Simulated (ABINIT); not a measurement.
## Quasiparticle gap of SbSI (Pna2_1) in ABINIT

How does a plane-wave GW calculation on SbSI (Pna2_1) run from the first input to the gap?

Main program and level: ABINIT 10.8.3; LDA and many-body steps on it, plane waves.

**The experiments to reproduce.**

- Gap 2 eV: indirect gap from absorption edge; optical absorption (earlier work); 80 K; bulk crystal (crystal from earlier literature) (quoted in “Charge carrier coupling to the soft phonon mode in a ferroelectric semiconductor”, 2022, arxiv:2205.10960).

Most raw output is cut from this account.

## (1) Starting point

It takes space group Pna2_1 (No. 33, orthorhombic). The conventional cell has a = 9.151 Å, b = 10.703 Å, c = 4.143 Å, α = 90.00°, β = 90.00°, γ = 90.00°. Nearest to Sb lie 3 S at 2.49 to 2.78 Å and 2 I at 3.07 to 3.18 Å. Nearest to S lie 3 Sb at 2.49 to 2.78 Å. Nearest to I lie 2 Sb at 3.07 to 3.18 Å. Farther neighbours and most contacts between anions are not listed.

The cell and positions are those that the Materials Project relaxed with its own functionals (PBE, PBE+U or r2SCAN), kept fixed. Spin-orbit coupling is left out unless a step names it.

## (2) Ground state

This step: ABINIT 10.8.3; DFT, LDA, plane waves, norm-conserving pseudopotentials.

The ground-state density comes first.

run.abi reads:

```
acell 3*1.0 Angstrom
rprim 
  9.150549000000 0.000000000000 0.000000000000
  0.000000000000 10.702902000000 0.000000000000
  0.000000000000 0.000000000000 4.143220000000
ntypat 3
znucl 51 16 53
natom 12
typat 1 1 1 1 2 2 2 2 3 3 3 3
xred 
  0.604376000000 0.377816000000 0.281016000000
  0.395624000000 0.622184000000 0.781016000000
  0.895624000000 0.877816000000 0.781016000000
  0.104376000000 0.122184000000 0.281016000000
  0.350023000000 0.459803000000 0.267326000000
  0.649977000000 0.540197000000 0.767326000000
  0.149977000000 0.959803000000 0.767326000000
  0.850023000000 0.040197000000 0.267326000000
  0.009848000000 0.682230000000 0.260958000000
  0.990152000000 0.317770000000 0.760958000000
  0.490152000000 0.182230000000 0.760958000000
  0.509848000000 0.817770000000 0.260958000000
pp_dirpath "pseudos"
pseudos "Sb.upf, S.upf, I.upf"
ecut 40
ngkpt 2 2 4
nshiftk 1
shiftk 0 0 0
kptopt 1
chksymbreak 0
nband 102
occopt 1
tolvrs 1e-08
nstep 60
prtwf 0
optforces 0
optstress 0
indata_prefix "in"
outdata_prefix "out"
tmpdata_prefix "tmp"
```

Run with:

```sh
$ OMP_NUM_THREADS=1 mpirun -n 8 abinit run.abi > log
```

The job ended after 16 min (8 MPI ranks of Arm Neoverse N1, shared host; peak memory 2.1 GiB; 2.1 h of CPU time).

This step gave:

```yaml
total_energy: -42214.9220 eV
gap: 1.625 eV
k_of_the_valence_top: 0.5, 0, 0
k_of_the_conduction_bottom: 0.5, 0.5, 0
least_direct_gap: 1.670 eV
```

The gap is indirect, with the least direct gap 0.04 eV higher.

## (3) Empty states on the mesh, 2×1×4 mesh, 346 bands

The sums over transitions need many empty states on a uniform mesh; this step solves for them.

Changes to run.abi since step 2:

```diff
@@ -25,3 +25,3 @@
 ecut 40
-ngkpt 2 2 4
+ngkpt 2 1 4
 nshiftk 1
@@ -30,9 +30,10 @@
 chksymbreak 0
-nband 102
-occopt 1
-tolvrs 1e-08
+iscf -2
+irdden 1
+istwfk *1
+nband 346
+nbdbuf 30
+tolwfr 1e-09
 nstep 60
-prtwf 0
-optforces 0
-optstress 0
+prtvol 0
 indata_prefix "in"
```

Run with:

```sh
$ OMP_NUM_THREADS=1 mpirun -n 6 abinit run.abi > log
```

The job ended after 24 min (6 MPI ranks; peak memory 2.2 GiB; 2.4 h of CPU time).

This step gave:

| Item | Value |
| --- | --- |
| gap | 1.919 eV |
| k of the valence top | 0.5, 0, 0 |
| k of the conduction bottom | 0, 0, 0 |
| least direct gap | 1.977 eV |
| k points computed | 6 |
| lowest point of the top converged band, above the valence top | 34.36 eV |

On this mesh the gap is 1.919 eV. The earlier step found 1.625 eV, so this mesh misses an edge.

## (4) Screening, 2×1×4 mesh, 183 bands, screening to 98 eV

The RPA dielectric matrix is built and inverted for each q.

This step: RPA screening on LDA, plane waves, norm-conserving pseudopotentials.

Changes to run.abi since step 3:

```diff
@@ -30,10 +30,11 @@
 chksymbreak 0
-iscf -2
-irdden 1
 istwfk *1
-nband 346
-nbdbuf 30
-tolwfr 1e-09
-nstep 60
-prtvol 0
+occopt 1
+irdwfk 1
+optdriver 3
+nband 183
+ecuteps 3.6
+inclvkb 2
+awtr 1
+symchi 1
 indata_prefix "in"
@@ -41 +42,2 @@
 tmpdata_prefix "tmp"
+gwmem 10
```

Run with:

```sh
$ OMP_NUM_THREADS=1 mpirun -n 8 abinit run.abi > log
```

Run time: 19 min. Hardware: 8 MPI ranks; peak memory 7 GiB; 2.5 h of CPU time.

Numbers from this step:

- ε∞ with local fields, on this mesh, along the program's q direction: 10.95
- the same without local fields: 12.82
- plasma frequency: 25.00 eV
- plane waves in the screening matrix: 889

Local fields lower ε∞ by 15 %. On a Γ-centred mesh this coarse the value itself is usually too large, while a short band sum pulls it down.

## (5) Self-energy, 2×1×4 mesh, 183 bands, screening to 98 eV

The self-energy is evaluated for the states that the input lists, and the levels follow from it, in one-shot runs by the linearised quasiparticle equation.

This step: G0W0 on LDA, plane waves, norm-conserving pseudopotentials.

Changes to run.abi since step 4:

```diff
@@ -33,8 +33,17 @@
 irdwfk 1
-optdriver 3
+optdriver 4
 nband 183
+gwcalctyp 0
+ecutsigx 40
+symsigma 1
+nkptgw 2
+kptgw 
+  0.5000000000 0.0000000000 0.0000000000
+  0.0000000000 0.0000000000 0.0000000000
+bdgw 
+  91 94
+  91 94
 ecuteps 3.6
-inclvkb 2
-awtr 1
-symchi 1
+irdscr 1
+ppmodel 1
 indata_prefix "in"
```

The job ended after 99 s (8 MPI ranks; peak memory 4.7 GiB; 13 min of CPU time).

Numbers from this step:

| Property | Result |
| --- | --- |
| G0W0 gap on the points computed | 2.937 eV |
| starting gap on the mesh | 1.919 eV |
| k of the valence top | 0, 0, 0 |
| k of the conduction bottom | 0, 0, 0 |
| Z at the valence top | 0.773 |
| Z at the conduction bottom | 0.798 |
| least direct G0W0 gap on the computed points | 2.937 eV |

The gap on the mesh goes from 1.92 eV to 2.94 eV, a correction of +1.02 eV. The start differs from the 1.63 eV found before because the two sample other k points.

Limits: finite bands, cutoff and mesh; no spin-orbit coupling; coarse k mesh. v1 is the top filled band, c1 the lowest empty one. The levels before and after the correction (eV, zero at the valence-band top of each column):

|  | conduction bottom | valence top |
| --- | --- | --- |
| Kohn-Sham | 1.92 | 0.00 |
| G0W0 | 2.94 | 0.00 |

|  | level | energy (eV) |
| --- | --- | --- |
| Kohn-Sham | Γ v2 | -0.229 |
| Kohn-Sham | Γ v1 | -0.057 |
| Kohn-Sham | Γ c1 | 1.919 |
| Kohn-Sham | Γ c2 | 1.944 |
| G0W0 | Γ v2 | -0.303 |
| G0W0 | Γ v1 | 0.000 |
| G0W0 | Γ c1 | 3.035 |
| G0W0 | Γ c2 | 2.937 |

## (6) Where the time went

Times are wall times on the hardware named with each run, good to a factor of about two.

| step | time | share | memory (GiB) |
| --- | --- | --- | --- |
| ground state | 16 min | 27 % | 2.1 |
| empty states on the mesh | 24 min | 39 % | 2.2 |
| screening | 19 min | 31 % | 7.0 |
| self-energy | 99 s | 3 % | 4.7 |

## (7) Outcome

* LDA gap: 1.63 eV, indirect (only 45 meV under the direct gap)
* G0W0 gap on the mesh: 2.94 eV
* G0W0 gap over the zone (rigid shift): 2.64 eV
* GW settings: 2×1×4 mesh, 183 bands, screening to 98 eV, Godby-Needs plasmon pole
* known limits: not at the basis limit; no spin-orbit coupling; coarse k mesh

What this shows: G0W0 moves the gap on the mesh from 1.92 eV to 2.94 eV (+1.02 eV), with Z of 0.77 and 0.80 at the edges. The mesh misses the band edges by 0.29 eV in all; a rigid shift gives 2.64 eV for the zone. Local fields lower the RPA ε∞ on this mesh from 12.82 to 10.95; a Γ-centred mesh this coarse tends to raise both, most where the direct gap is narrow, while a short band sum lowers them. Only 2 of the mesh's irreducible points were corrected, so a valley elsewhere could overtake. Against experiment, by G0W0@LDA: the gap of 2.64 eV lies +0.64 eV from the measured 2 eV (indirect, 80 K, quoted 2022). The calculation has static nuclei and no excitons; a measured gap holds zero-point and thermal motion, which mostly lowers it. Bands and cutoff are finite, so the gap is not at the basis limit. The miss can reach some tenths of an eV and take either sign; the mesh is an error of its own. In the G0W0 run levels were corrected at 2 k points alone, so a gap called «on the mesh» is the least over those, and an edge elsewhere would be missed. A denser mesh or path gives a starting gap of 1.63 eV: the GW mesh misses a band edge, so its gaps are not the fundamental one. The 2×1×4 mesh is coarse for this cell, which bears on the long-range parts of exchange and screening. The many-body steps are scalar-relativistic: spin-orbit coupling is not in them.

[Paths, hosts, dates, memory and timing lines, banners, echoed tables and standing remarks are left out of the program output.]

[Logs are printed without paths, hosts, clocks, repeated set-up lines and the standing remarks that a program may print on its own settings, such as how far it seeks lower states.]

[Runs of the session that timed out or met a known fault of the program may be left out.]

[Hosts, paths, dates, database ids (printed as entryN), source tags and the programs' standing remarks are cut or masked in the printed files.]

[G0W0 gaps are taken among the corrected bands and points alone; a level outside them can change the order at an edge.]

[Where the unnamed code stands beside ABINIT at settings called matched, ABINIT's density can come from a denser mesh and the files from another edition; pairs whose starting gaps differed by over 0.03 eV were left out, so agreement reads better than it is.]
